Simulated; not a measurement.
**The complex Be_Al-H in AlN (P6_3mc) at charge 0**

One charge state (0) of a complex in AlN (P6_3mc), run in a cell of 96 host atoms with 1 Be put on a site of the host and 1 H added.

Main program and level: unnamed code; plane-wave PAW DFT, PBE; relaxation and single points of a defect supercell.

## (1) Starting point

The cell holds 97 atoms: 47 Al, 48 N, 1 Be and 1 H. Cell: a = 10.844 Å, b = 10.844 Å, c = 10.036 Å, α = 90.0°, β = 90.0°, γ = 120.0°. It derives from AlN (space group P6_3mc). Nearest the centre at fractional (0.667, 0.667, 0.500): Be77 at 0.00 Å, H97 at 0.87 Å, N82 at 1.90 Å, N84 at 1.90 Å, N83 at 1.90 Å, N92 at 1.91 Å, Al73 at 3.09 Å, Al75 at 3.09 Å.

Known beforehand: the electronic dielectric constant, (4.48, 4.48, 4.70), and the static one, (8.29, 8.29, 9.84), computed on the host (DFPT, PBE).

The cell's shortest repeat is 10.0 Å.

## (2) Relaxing the atoms, PBE

Random displacements of about 0.05 Å break the site symmetry at the start, so that the relaxation can reach a distorted minimum if there is one. Forces are taken at the zone centre alone.

File q0.relax_smeared/input.yaml:

```yaml
crystal:
  lattice:
    - [4.69544249, 2.71091498, 0.0]
    - [-4.69544249, 2.71091498, 0.0]
    - [0.0, 0.0, 5.01779134]
  atoms:
    - { symbol: Al, position: [0.0, 0.33333333, 0.50021897] }
    - { symbol: Al, position: [0.33333333, 0.0, 0.50021897] }
    - { symbol: Al, position: [0.66666667, 0.66666667, 0.50021897] }
    - { symbol: Al, position: [0.0, 0.66666667, 1.00021896] }
    - { symbol: Al, position: [0.33333333, 0.33333333, 1.00021896] }
    - { symbol: Al, position: [0.66666667, 0.0, 1.00021896] }
    - { symbol: "N", position: [0.0, 0.66666667, 0.38177103] }
    - { symbol: "N", position: [0.33333333, 0.33333333, 0.38177103] }
    - { symbol: "N", position: [0.66666667, 0.0, 0.38177103] }
    - { symbol: "N", position: [0.0, 0.33333333, 0.88177103] }
    - { symbol: "N", position: [0.33333333, 0.0, 0.88177103] }
    - { symbol: "N", position: [0.66666667, 0.66666667, 0.88177103] }
  supercell: [2, 2, 2]
  defects:
    - { substitution: { at: 76, symbol: Be } }
    - { interstitial: { symbol: H, position: [0.590757, 0.666667, 0.471628] } }
basis:
  ecutwfc: 420
  xc_grid: 2
hamiltonian:
  xc: pbe
kpoints:
  mp_grid: { grid: [1, 1, 1] }
scf:
  occupations: { method: fermi_dirac, width: 0.01 }
  max_iter: 80
output:
  forces: true
  charged_corrections:
    epsilon: [4.48, 4.48, 4.7]
    static_epsilon: [8.29, 8.29, 9.84]
    defect_position: [0.666667, 0.666667, 0.500109]
relax:
  f_tol: 0.01
  max_steps: 80
  random_displacement: { amplitude: 0.05, seed: 7826 }
checkpoint:
  write: "../q0.relax_smeared.run"
  compress: false
  write_wavefunctions: true
  write_every: 100000
```

Run with:

```bash
dft run input.yaml --threads 4 --pin off --max-ram 9420MiB --backend cpu --events-out ev --progress --plain --runs-dir out
```

Numbers of over 12 decimals in the logs are rounded to 6 here.

The program printed:

```text
[... repeated set-up lines and file paths are left out, and long positions are rounded to six places ...]
Engine: dft, aarch64-unknown-linux-gnu
Pseudopotentials: kind: paw
Pseudopotential: Al, paw, valence charge 3, recommended cutoff 420 eV (normal), Al.paw
Pseudopotential: N, paw, valence charge 5, recommended cutoff 420 eV (normal), N.paw
Pseudopotential: Be, paw, valence charge 2, recommended cutoff 420 eV (normal), Be.paw
Pseudopotential: H, paw, valence charge 1, recommended cutoff 420 eV (normal), H.paw
Functional definition: PBE
  parameter kappa = 0.804
  parameter beta = 0.066725
  exchange = pbe_x(kappa = kappa, mu = beta*pi^2/3)
  correlation = pbe_c(beta = beta)
Crystal: 97 atoms, lattice volume = 1021.939 Å³
Basis set: ecut = 420 eV, 20001 PW (Γ), exchange–correlation on 150×150×144 points (8 copies of the dense FFT grid, shifted against one another)
Bands: 289, of which v1, the nominal top of the filled ones, is band 192 counted from 1 (191 counted from 0)
Symmetry: 1 space group operations
k-points: 1
Non-local potential: Al, projectors of the file, l = 0: 2, l = 1: 2, l = 2: 1
Non-local potential: N, projectors of the file, l = 0: 2, l = 1: 2, l = 2: 1
Non-local potential: Be, projectors of the file, l = 0: 2, l = 1: 2, l = 2: 1
Non-local potential: H, projectors of the file, l = 0: 2, l = 1: 1
PAW form: soft (Blöchl's): semilocal exchange-correlation on the pseudo side does not see the compensation charge
PAW one-centre angular grid: Al, 110 points (default); XC on 64 Gauss nodes
PAW one-centre angular grid: N, 110 points (default); XC on 64 Gauss nodes
PAW one-centre angular grid: Be, 110 points (default); XC on 64 Gauss nodes
PAW one-centre angular grid: H, 110 points (default); XC on 64 Gauss nodes
Initial density: superposition of atomic densities (neutral atoms: chi_scale 0, normalization atom), corrected by the library's trained network
Initial wavefunctions: pseudopotential atomic-orbital guess
Functional: x = pbe(κ = 0.804, μ = 0.219515), c = pbe(β = 0.066725)
SCF iter   1: F=—  HF=-43925.020432 eV  |F-HF|=—  |Δ(HF+E_count)|=         —  Δρ=6.15e-3  dr2=6.73e-1  ethr=1.77e-3  ⟨swp⟩=7.0  Hψ=1331  notcnv=0  defer=43
preconditioner: auto → Resta (q_TF=auto, 2.318 Å⁻¹)  ε∞=4.1  [insulator: Δε(μ)=3.806 eV  Ē_g=12.976 eV  σ=0.010 eV  W_gap=1.00  n_scr=210 (ndim 8)  ℏωp=22.8 eV  f_vac=0.000  D(μ)=0.00/eV (n_scr^D=0)  ε∞_Penn≈4.1]
SCF iter   2: F=—  HF=-43924.845529 eV  |F-HF|=—  |Δ(HF+E_count)|=   1.75e-1  Δρ=2.93e-3  dr2=9.85e-2  ethr=1.75e-4  ⟨swp⟩=3.0  Hψ=535  notcnv=0  defer=88
SCF iter   3: F=—  HF=-43924.817657 eV  |F-HF|=—  |Δ(HF+E_count)|=   2.79e-2  Δρ=1.04e-3  dr2=1.45e-2  ethr=2.57e-5  ⟨swp⟩=3.0  Hψ=535  notcnv=0  defer=88
SCF iter   4: F=—  HF=-43924.813540 eV  |F-HF|=—  |Δ(HF+E_count)|=   4.12e-3  Δρ=3.18e-4  dr2=9.83e-4  ethr=3.78e-6  ⟨swp⟩=3.0  Hψ=403  notcnv=0  defer=88
SCF iter   5: F=—  HF=-43924.811368 eV  |F-HF|=—  |Δ(HF+E_count)|=   2.17e-3  Δρ=1.25e-4  dr2=1.48e-4  ethr=2.56e-7  ⟨swp⟩=2.0  Hψ=483  notcnv=0  defer=88
SCF iter   6: F=—  HF=-43924.811342 eV  |F-HF|=—  |Δ(HF+E_count)|=   2.59e-5  Δρ=3.57e-5  dr2=9.75e-6  ethr=3.85e-8  ⟨swp⟩=2.0  Hψ=393  notcnv=0  defer=88
SCF iter   7: F=-43924.811344 eV  HF=-43924.811344 eV  |F-HF|=2.88e-7  |Δ(HF+E_count)|=   1.83e-6  Δρ=1.03e-5  dr2=9.59e-7  ethr=6.51e-10  ⟨swp⟩=4.0  Hψ=867  notcnv=0
SCF 1 converged in 7 iterations: F = -43924.811344 eV  dr2 = 9.59e-7
  greatest PAW one-centre occupation: 0.794 electrons in one spin orbital (limit 2), on the N atom at site 81 (counted from 0), in its partial waves of l = 0
relax step   1: F+E_penalty+E_count = -43924.81134360 eV  Δ(F+E_penalty+E_count) = +0.000e0 eV  max|allowed force component| = 1.990e1 eV/Å  Δτ_max = 0.0000 Å  (7 SCF iters, dr2 threshold 2.50e-6 eV, accepted)
[... the SCF cycles and remarks between the steps are left out from here to the last step ...]
relax step   2: F+E_penalty+E_count = -43930.37712453 eV  Δ(F+E_penalty+E_count) = -5.566e0 eV  max|allowed force component| = 7.623e0 eV/Å  Δτ_max = 0.1715 Å  (6 SCF iters, dr2 threshold 1.00e-4 eV, accepted)
relax step   3: F+E_penalty+E_count = -43932.52585811 eV  Δ(F+E_penalty+E_count) = -2.149e0 eV  max|allowed force component| = 3.231e0 eV/Å  Δτ_max = 0.1647 Å  (5 SCF iters, dr2 threshold 1.00e-4 eV, accepted)
relax step   4: F+E_penalty+E_count = -43933.30199424 eV  Δ(F+E_penalty+E_count) = -7.761e-1 eV  max|allowed force component| = 5.815e-1 eV/Å  Δτ_max = 0.1913 Å  (5 SCF iters, dr2 threshold 1.00e-4 eV, accepted)
relax step   5: F+E_penalty+E_count = -43933.37960219 eV  Δ(F+E_penalty+E_count) = -7.761e-2 eV  max|allowed force component| = 4.719e-1 eV/Å  Δτ_max = 0.1028 Å  (5 SCF iters, dr2 threshold 2.11e-5 eV, accepted)
relax step   6: F+E_penalty+E_count = -43933.38491209 eV  Δ(F+E_penalty+E_count) = -5.310e-3 eV  max|allowed force component| = 2.657e-2 eV/Å  Δτ_max = 0.0259 Å  (4 SCF iters, dr2 threshold 1.39e-5 eV, accepted)
relax step   7: F+E_penalty+E_count = -43933.38533236 eV  Δ(F+E_penalty+E_count) = -4.203e-4 eV  max|allowed force component| = 1.285e-2 eV/Å  Δτ_max = 0.0199 Å  (6 SCF iters, accepted)
SCF iter   1: F=—  HF=-43933.388795 eV  |F-HF|=—  |Δ(HF+E_count)|=         —  Δρ=6.85e-5  dr2=3.42e-5  ethr=6.23e-8  ⟨swp⟩=4.0  Hψ=671  notcnv=0  defer=82
SCF iter   2: F=—  HF=-43933.385364 eV  |F-HF|=—  |Δ(HF+E_count)|=   3.43e-3  Δρ=3.53e-5  dr2=7.94e-6  ethr=8.92e-9  ⟨swp⟩=2.0  Hψ=525  notcnv=0  defer=82
SCF iter   3: F=—  HF=-43933.385363 eV  |F-HF|=—  |Δ(HF+E_count)|=   8.16e-7  Δρ=1.19e-5  dr2=1.20e-6  ethr=2.07e-9  ⟨swp⟩=2.0  Hψ=393  notcnv=0  defer=82
SCF iter   4: F=-43933.385363 eV  HF=-43933.385363 eV  |F-HF|=2.04e-9  |Δ(HF+E_count)|=   1.85e-7  Δρ=2.35e-6  dr2=4.69e-8  ethr=2.60e-11  ⟨swp⟩=3.0  Hψ=957  notcnv=0
SCF 8 converged in 4 iterations: F = -43933.385363 eV  dr2 = 4.69e-8
relax step   8: F+E_penalty+E_count = -43933.38536329 eV  Δ(F+E_penalty+E_count) = -3.094e-5 eV  max|allowed force component| = 2.543e-3 eV/Å  Δτ_max = 0.0029 Å  (4 SCF iters, accepted)
NSCF: frozen V_eff on 1 k-points
the band table was solved once a step of the walk had ended and its energy, with any forces and stress, was formed, with the checks that follow a solve (1349 applications of the Hamiltonian). They found nothing against the state; [...]
SCF converged after 4 iterations
Free energy (F): -43933.385363 eV
Harris-Foulkes:  -43933.385363 eV  (|F-HF|=2.04e-9)
Internal energy: -43933.385363 eV  (E = F + TS)
E sigma→0 (E₀):  -43933.385363 eV
Fermi energy:    8.903781 eV
--- Per-component energies (eV) ---
  E_band       = 640.764415
  E_kinetic    = 7625.843325
  E_local      = -10893.567758  (includes V_loc(G=0)·N_el)
  E_nonlocal   = 2647.913618
  E_hartree    = 3769.916751
  E_xc         = -4865.108158
  E_vxc        = -5170.053328  (∫ρ·V_xc dr)
  E_paw        = -28154.656448  (= ΣΔE_a)
  E_vpaw       = -1109.208385  (= ΣTr[D̂ρ^β])
  E_aug_tail   = 0.003344  (compensation charges beyond the density's cutoff)
  E_ewald      = -14063.730038
  E_smearing   = -0.000000  (= −TS)
  E_closure    = -0.000000  (closes the sum)
  Σ components = -43933.385363   (vs F -43933.385363, Δ=0.00e0)
--- Forces (eV/Å), atoms counted from 1 ---
  atom   1  Al    -0.00021446    -0.00009272     0.00004507
  atom   2  Al     0.00035609     0.00009839     0.00001301
  [... 70 atoms left out ...]
  atom  73  Al    -0.00140875    -0.00076325    -0.00098185
  atom  74  Al     0.00037558     0.00010764    -0.00150861
  atom  75  Al    -0.00006597     0.00064956    -0.00122736
  [... 1 atom left out ...]
  atom  77  Be    -0.00075436     0.00001525     0.00253424
  [... 4 atoms left out ...]
  atom  82  N      0.00199629     0.00098816     0.00091247
  atom  83  N      0.00077581     0.00011249    -0.00032990
  atom  84  N      0.00064891     0.00027153    -0.00119020
  atom  85  Al     0.00155960     0.00091886    -0.00084235
  [... 6 atoms left out ...]
  atom  92  N      0.00054224    -0.00055577     0.00106729
  [... 4 atoms left out ...]
  atom  97  H     -0.00055001    -0.00008802    -0.00011877
  max |Σ_I F_I| component: 8.78e-4 eV/Å
--- Band table (eV) ---
  k-point 0: bands = ["-8.3317", "-7.9331", "-7.3039", "-7.2810", [... 281 left out ...] "17.0879", "17.3250", "17.5188", "17.6266"]
--- Relaxed structure (8 steps of the walk, 8 accepted, 0 SCFs on fresh bases) ---
  F+E_penalty+E_count = -43933.38536329 eV   max|allowed force component| = 2.543e-3 eV/Å
  atoms:
    - { symbol: Al, position: [-0.000844, 0.165610, 0.250666] }
    - { symbol: Al, position: [0.166169, 0.000374, 0.249888] }
    [... 70 atoms left out ...]
    - { symbol: Al, position: [0.495944, 0.666909, 0.241212] }
    - { symbol: Al, position: [0.667706, 0.503917, 0.255258] }
    - { symbol: Al, position: [0.830701, 0.829902, 0.255262] }
    [... 1 atom left out ...]
    - { symbol: Be, position: [0.719613, 0.666922, 0.523215] }
    [... 4 atoms left out ...]
    - { symbol: N, position: [0.478240, 0.666902, 0.431225] }
    - { symbol: N, position: [0.672248, 0.508815, 0.446694] }
    - { symbol: N, position: [0.830361, 0.825022, 0.446700] }
    - { symbol: Al, position: [0.504865, 0.666911, 0.745491] }
    [... 6 atoms left out ...]
    - { symbol: N, position: [0.672226, 0.666917, 0.684984] }
    [... 4 atoms left out ...]
    - { symbol: H, position: [0.568396, 0.666834, 0.459455] }
```

Run time: 55 s. Hardware: 4 threads of Arm Neoverse V1, shared host; peak memory 1.2 GiB.

Step by step:

```csv
step,energy less that of the first step (eV),largest force component (eV/Å)
1,0.0000,19.8974
2,-5.5658,7.6231
3,-7.7145,3.2312
4,-8.4906,0.5815
5,-8.5683,0.4719
6,-8.5736,0.0266
7,-8.5740,0.0129
8,-8.5740,0.0025
```

The atoms that moved most (Å, from the sites as typed, ahead of the random displacement, the mean shift of all atoms taken out):

```csv
atom,dx,dy,dz,length
Be77,0.494,0.285,0.232,0.615
H97,-0.213,-0.124,-0.122,0.275
N82,-0.208,-0.120,-0.097,0.259
Al73,-0.042,-0.024,-0.090,0.102
N83,-0.032,0.075,0.058,0.100
N84,0.049,-0.064,0.058,0.100
N92,0.049,0.028,-0.059,0.082
Al30,-0.026,-0.069,0.004,0.074
```

The largest force component ends at 0.0025 eV/Å, within the tolerance of 0.01 eV/Å. The energy fell by 8.57 eV, counted from the randomly displaced start.

Neighbours of the ideal centre at the end:

```csv
atom,distance (Å)
Be77,0.618
H97,1.142
N83,1.823
N84,1.827
N92,1.856
N82,2.158
Al85,3.024
Al74,3.029
Al75,3.031
Al52,3.072
Al54,3.077
```

Neighbours of the added atoms: H97: N82 1.02, Be77 1.76, Al73 2.33 Å.

[end of part 1 of 3]

[Logs are printed without paths, hosts, clocks, repeated set-up lines and the standing remarks that a program may print on its own settings, such as how far it seeks lower states.]

[Hosts, paths, dates, database ids (printed as entryN), source tags and the programs' standing remarks are cut or masked in the printed files.]

[A defect's name tells the site on which it was built; relaxed atoms can leave that site.]

[For some hosts the program warned that the k-mesh of the response run may be too coarse for force constants and the static dielectric constant; such warnings are not shown here.]
